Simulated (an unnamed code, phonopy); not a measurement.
## LiH (Fm-3m): thermal expansion from first principles

Wanted: α(T), C_P(T) and B(T) of LiH in the quasi-harmonic approximation.

Measurements to reproduce:
- heat capacity C_P per formula unit 28.1 J/mol/K and bulk modulus 33.7 GPa near room temperature (given in “High-Throughput Prediction of Finite-Temperature Properties using the Quasi-Harmonic Approximation”, 2016, arXiv:1603.06924)

Main program and level: unnamed code; DFT LDA, scalar-relativistic, plane waves, PAW.

The database entry behind the starting cell differs from later determinations by our own check (the deuteride, about 0.2 % short), so it need not match the best structure at ambient conditions.

## Step 1: The structure

It takes space group Fm-3m (No. 225, cubic). The conventional cell has a = 4.074 Å, b = 4.074 Å, c = 4.074 Å, α = 90.00°, β = 90.00°, γ = 90.00°. Nearest to Li lie 6 H at 2.04 Å. H has 6 Li at 2.04 Å nearest. Farther neighbours are not listed.

Coordinates:

```cif
data_structure
_symmetry_space_group_name_H-M 'Fm-3m'
_symmetry_Int_Tables_number 225
_cell_length_a 4.0735
_cell_length_b 4.0735
_cell_length_c 4.0735
_cell_angle_alpha 90.000
_cell_angle_beta 90.000
_cell_angle_gamma 90.000
_cell_volume 67.59
loop_
_atom_site_label
_atom_site_type_symbol
_atom_site_symmetry_multiplicity
_atom_site_Wyckoff_symbol
_atom_site_fract_x
_atom_site_fract_y
_atom_site_fract_z
_atom_site_occupancy
Li1 Li 4 a 0.00000 0.00000 0.00000 1
H1 H 4 b 0.50000 0.00000 0.00000 1
```

## Step 2: A first coarse run

A cheap single point shows whether the cell is a metal or an insulator and how far it is from rest; that sets the k-mesh and the occupations of what follows.

Contents of input.yaml:

```yaml
crystal:
  lattice:
    - [0.0, 2.03675, 2.03675]
    - [2.03675, 0.0, 2.03675]
    - [2.03675, 2.03675, 0.0]
  atoms:
    - { symbol: Li, position: [0.0, 0.0, 0.0] }
    - { symbol: H, position: [0.5, 0.5, 0.5] }
kpoints:
  mp_grid: { grid: [8, 8, 8] }
hamiltonian:
  xc: lda
scf:
  occupations: { method: gaussian, width: 0.1 }
output:
  forces: true
  stress: true
  eigenvalues: true
```

Run with:

```
dft run input.yaml --threads 4 --pin off --max-ram 16384MiB --backend cpu --events-out ev --progress --plain --runs-dir out
```

Then come: finding the static equilibrium; A second relaxation; tight relaxation; relaxing at another setting; the quasi-harmonic study, cutoff 550 eV, k-mesh 12×12×12; quasi-harmonic fit by phonopy; the quasi-harmonic study, cutoff 487.2 eV, k-mesh 20×20×20; free-energy fit; phonons on strained cells, cutoff 487.2 eV, k-mesh 14×14×14; the series together. Settings of the main run: cutoff 487.2 eV, 14×14×14 k-mesh, fixed occupations, highest temperature 500 K, menu sort converge, 7×7×7 q-mesh.

Q: Predict the volume expansion coefficient at 298 K.

Near room temperature LiH expands by 100 × 10⁻⁶/K in volume by LDA, with C_P = 14.3 J/(mol K) per mole of atoms and B_T = 33.4 GPa. C_P at room temperature is 58 % of the classical 3R an atom, so the stiffest modes are still partly frozen out. A measured bulk modulus near room temperature is 33.7 GPa (arXiv:1603.06924); the calculated 33.4 GPa differs by -1 %. The table does not say whether its value is isothermal or adiabatic.

* volume expansion coefficient at 298 K: 100.1 1e-6/K
* C_P at 298 K: 14.35 J/mol-atom/K
* isothermal bulk modulus at 298 K: 33.44 GPa
* Grüneisen parameter at 298 K: 1.170
* volume at 298 K: 8.045 Å³/atom
* principal linear expansion coefficients at 298 K: 33.38, 33.38, 33.38 1e-6/K

A measured heat capacity per formula unit near room temperature is 28.1 J/mol/K (arXiv:1603.06924); the calculated 28.7 J/mol/K differs by +2 %. Changing the q-mesh, k-mesh and cutoff moves the volume expansion at 298 K between 100 and 101 × 10⁻⁶/K, while the CPU time spans a factor of 5.8. The cell of these runs is 12 % smaller in volume than the database cell; frequencies and all that rests on them shift with it.

Wall times in the study that this comes from, which may hold more runs than are used here (unnamed code, LDA, LiH, 2 atoms), all on 4 threads of Arm Neoverse V2, shared host:

| run | k-mesh | cutoff | q-mesh | runs | wall time |
| --- | --- | --- | --- | --- | --- |
| SCF | 8×8×8 | 420 eV | – | 1 | 0.64 s |
| cell relaxation | 10×10×10 | 420 eV | – | 2 | 0.36 to 0.8 s each |
| cell relaxation | 12×12×12 | 420 eV | – | 1 | 0.71 s |
| cell relaxation | 12×12×12 | 550 eV | – | 1 | 0.66 s |
| DFPT phonons and thermal expansion | 12×12×12 | 550 eV | 4×4×4 | 1 | 2.9 min |
| DFPT phonons and thermal expansion | 20×20×20 | 487.2 eV | 4×4×4 | 1 | 9.7 min |
| DFPT phonons and thermal expansion | 14×14×14 | 487.2 eV | 7×7×7 | 1 | 17 min |

[Logs are printed without paths, hosts, clocks, repeated set-up lines and the standing remarks that a program may print on its own settings, such as how far it seeks lower states.]

[Hosts, paths, dates, database ids (printed as entryN), source tags and the programs' standing remarks are cut or masked in the printed files.]

[A step with changed settings may run another functional than the one named; its input shows which.]

[Pressures of single members of a volume series are the stress at the run's cutoff; with an incomplete basis they can lie off −dE/dV of the same runs, and they are not shown converged.]
